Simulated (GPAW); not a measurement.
## Cost against accuracy in the optics of MoS2

How far do the settings move the optical read-outs of MoS2?

Calculated with GPAW 26.7.0; DFT, PBE, plane-wave PAW (GPAW data sets), scalar-relativistic, RPA, optical limit.

Most raw output is cut from this account.

## (1) The starting structure

It takes space group R3m (No. 160, trigonal). The conventional cell has a = 3.160 Å, b = 3.160 Å, c = 18.450 Å, α = 90.00°, β = 90.00°, γ = 120.00°. Mo has 6 S at 2.39 Å nearest. S has 3 Mo at 2.39 Å nearest. Nearest to S lie 3 Mo at 2.39 Å. Farther neighbours and most contacts between anions are not listed.

Coordinates:

```cif
data_structure
_symmetry_space_group_name_H-M 'R3m:H'
_symmetry_Int_Tables_number 160
_cell_length_a 3.1600
_cell_length_b 3.1600
_cell_length_c 18.4500
_cell_angle_alpha 90.000
_cell_angle_beta 90.000
_cell_angle_gamma 120.000
_cell_volume 159.55
loop_
_atom_site_label
_atom_site_type_symbol
_atom_site_symmetry_multiplicity
_atom_site_Wyckoff_symbol
_atom_site_fract_x
_atom_site_fract_y
_atom_site_fract_z
_atom_site_occupancy
Mo1 Mo 3 a 0.00000 0.00000 0.00000 1
S1 S 3 a 0.33333 0.66667 0.24967 1
S2 S 3 a 0.66667 0.33333 0.08333 1
```

## (2) Ground state

The self-consistent density comes first; it also tells whether there is a gap, which decides the occupations and the need for a Drude term.

This step: DFT, PBE, plane-wave PAW (GPAW data sets), scalar-relativistic, ground state (GPAW 26.7.0).

The input, gs.py:

```python
from ase import Atoms
from ase.dft.bandgap import bandgap
from gpaw import GPAW, PW, FermiDirac

atoms = Atoms(['Mo', 'S', 'S'],
              cell=[[1.579999999983, 0.912213425310, 6.150000000000],
                    [-1.579999999983, 0.912213425310, 6.150000000000],
                    [0.000000000000, -1.824426850620, 6.150000000000]],
              scaled_positions=[[0.000000000000, 0.000000000000, 0.000000000000],
                                [0.417000000000, 0.417000000000, 0.417000000000],
                                [0.250000000000, 0.250000000000, 0.250000000000]],
              pbc=[True, True, True])
atoms.calc = GPAW(mode=PW(500), xc='PBE', kpts={'size': (8, 8, 8), 'gamma': True},
                  occupations=FermiDirac(0.05), maxiter=150, txt='gs.txt')
print('energy (eV)', atoms.get_potential_energy())
print('Fermi level (eV)', atoms.calc.get_fermi_level())
print('valence electrons', atoms.calc.get_number_of_electrons())
print('gap (eV)', bandgap(atoms.calc, output=None)[0])
print('direct gap (eV)', bandgap(atoms.calc, direct=True, output=None)[0])
atoms.calc.write('gs.gpw')
```

Run with:

```console
OMP_NUM_THREADS=1 python gs.py
```

It took 2.1 min on 1 thread of Arm Neoverse V1, shared host; peak memory 0.24 GiB.

Read-outs, printed or worked out from the files:

| Quantity | Value |
| --- | --- |
| energy | -22.05 eV |
| Fermi energy | 8.778 eV |
| gap on the k-mesh | 1.020 eV |
| direct gap on the mesh | 2.001 eV |
| electrons | 26 |

There is a gap, 1.02 eV on this mesh (points off the mesh can give less), so no carriers' term is needed.

## (3) Bands for the response

At the fixed density, many empty bands are solved on the mesh of the response, since the spectrum sums over them.

This step: DFT, PBE, plane-wave PAW (GPAW data sets), scalar-relativistic, bands at fixed density (GPAW 26.7.0).

The input, nscf.py:

```python
from ase.dft.bandgap import bandgap
from gpaw import GPAW, FermiDirac

calc = GPAW('gs.gpw').fixed_density(kpts={'size': (12, 12, 12), 'gamma': True}, nbands=46, convergence={'bands': 40},
                                    occupations=FermiDirac(0.001), txt='nscf.txt')
print('gap (eV)', bandgap(calc, output=None)[0])
print('direct gap (eV)', bandgap(calc, direct=True, output=None)[0])
print('top band over the Fermi level (eV)', min(calc.get_eigenvalues(kpt=k)[39] for k in range(len(calc.get_ibz_k_points()))) - calc.get_fermi_level())
calc.write('full.gpw', mode='all')
```

Run with:

```console
OMP_NUM_THREADS=1 python nscf.py
```

The job ended after 16 min (1 thread; peak memory 0.46 GiB).

Numbers from this step:

* gap on the k-mesh: 0.9088 eV
* direct gap on the mesh: 1.691 eV

## (4) Dielectric function, RPA

Local fields let the induced charge screen the field inside the cell, which as a rule lowers ε, most along directions where the density is uneven.

This step: DFT, PBE, plane-wave PAW (GPAW data sets), scalar-relativistic, RPA, optical limit (GPAW 26.7.0).

The input, df.py:

```python
from gpaw.response.df import DielectricFunction

df = DielectricFunction('full.gpw', frequencies={'type': 'nonlinear', 'domega0': 0.03, 'omega2': 8},
                        ecut=60,
                        eta=0.15,
                        nbands=40,
                        txt='df.txt')
for direction in ['x', 'z']:
    df.get_dielectric_function(xc='RPA', direction=direction, filename=f'df_{direction}.csv')
```

Run with:

```console
OMP_NUM_THREADS=1 python df.py
```

The job ended after 2.4 min (1 thread; peak memory 0.33 GiB).

Numbers from this step:

| Quantity | Value |
| --- | --- |
| electronic dielectric constant ε∞, mean over x, y and z (by symmetry where fewer were run) | 11.02 |
| main peak of Im epsilon, first axis | 2.924 eV |

Values under the direct gap are tails of Lorentzian lines. The Im ε by photon energy; read off at these points:

```tsv
photon energy (eV)	E ∥ x	E ∥ z
0.00	0	0
0.50	0.189	0.0355
1.00	0.498	0.0848
1.50	1.79	0.185
2.00	5.06	0.586
2.50	13.4	4.24
2.94	23.7	3.73
3.00	23.1	3.60
3.50	14.5	3.07
4.00	12.9	2.69
4.50	13.6	2.74
5.00	10.5	3.05
5.50	7.79	2.47
6.00	6.98	2.72
6.50	6.35	2.74
7.00	4.90	2.39
7.50	3.49	3.00
8.00	3.05	3.09
8.50	2.01	3.07
9.00	2.47	4.27
9.50	2.95	5.60
10.00	4.05	5.64
10.10	4.17	5.88
10.24	3.81	5.99
10.50	3.60	5.80
11.00	3.78	5.14
11.50	3.37	5.45
12.00	3.07	5.39
12.50	2.63	4.31
13.00	2.28	3.37
13.50	2.07	3.08
14.00	1.78	3.18
14.50	1.80	2.51
15.00	1.50	1.92
15.50	1.35	1.86
16.00	1.14	1.79
16.50	0.904	1.65
17.00	0.858	1.59
17.50	0.985	1.54
18.00	0.944	1.30
18.50	0.900	1.06
19.00	0.836	0.832
19.50	0.769	0.907
20.00	0.696	0.920
20.50	0.590	0.803
21.00	0.503	0.601
21.50	0.476	0.519
```

The Im ε (E ∥ x) has its highest peak at 2.94 eV. 

## (5) ALDA kernel

ALDA on top of RPA lets exchange and correlation respond too.

This step: DFT, PBE, plane-wave PAW (GPAW data sets), scalar-relativistic, linear-response TDDFT with the ALDA kernel, optical limit (GPAW 26.7.0).

Changes to df.py since step 4:

```diff
@@ -8,2 +8,2 @@
 for direction in ['x', 'z']:
-    df.get_dielectric_function(xc='RPA', direction=direction, filename=f'df_{direction}.csv')
+    df.get_dielectric_function(xc='ALDA', direction=direction, filename=f'df_{direction}.csv')
```

Run with:

```console
OMP_NUM_THREADS=1 python df.py
```

Wall time 2.7 min (1 thread); peak memory 0.7 GiB.

Read-outs, printed or worked out from the files:

| Quantity | Value |
| --- | --- |
| electronic dielectric constant ε∞, mean over x, y and z (by symmetry where fewer were run) | 11.32 |
| main peak of Im epsilon, first axis | 2.888 eV |

The runs together, line E ∥ x. The Im ε, E ∥ x by photon energy; read off at these points:

```tsv
photon energy (eV)	base run	ALDA kernel
0	0	0
1	0.498	0.524
2	5.06	5.50
3	23.1	22.9
4	12.9	13.2
5	10.5	10.9
6	6.98	7.13
7	4.90	4.86
8	3.05	2.95
9	2.47	2.48
10	4.05	4.23
11	3.78	3.90
12	3.07	3.21
13	2.28	2.37
14	1.78	1.88
15	1.50	1.57
16	1.14	1.21
17	0.858	1.05
18	0.944	0.959
19	0.836	0.755
20	0.696	0.596
21	0.503	0.437
```

ε∞ goes from 11.0 to 11.3 and the main peak goes from 2.92 to 2.89 eV, at about the same cost with the bands' step included (this step alone took 2.7 min, against 2.4 min).

## (6) Summary of results

| Item | Value |
| --- | --- |
| electronic dielectric constant ε∞, mean over x, y and z (by symmetry where fewer were run) (RPA) | 11.0 |
| main peak of Im epsilon, first axis | 2.92 eV |

**Reading.** ε∞ moves in “ALDA kernel” (+3 %). On the mesh the gap is 0.91 eV and the least direct gap 1.69 eV, so on this mesh the band edges lie at different points. In the base spectrum excitons and phonon-assisted transitions are missing; PBE gaps are as a rule too small, which pulls the onset down and ε∞ up. The sum runs over mesh points, so small or evenly spaced maxima can still be ripples of the mesh. In this version of GPAW the matrix elements of the optical limit are incomplete, which can lower ε − 1 by up to a tenth where first-row anions or d states rule, and shift it by more in d metals.

[Machine, clock and banner lines and Python warnings are left out of the logs.]

[Logs are printed without paths, hosts, clocks, repeated set-up lines and the standing remarks that a program may print on its own settings, such as how far it seeks lower states.]

[Hosts, paths, dates, database ids (printed as entryN), source tags and the programs' standing remarks are cut or masked in the printed files.]
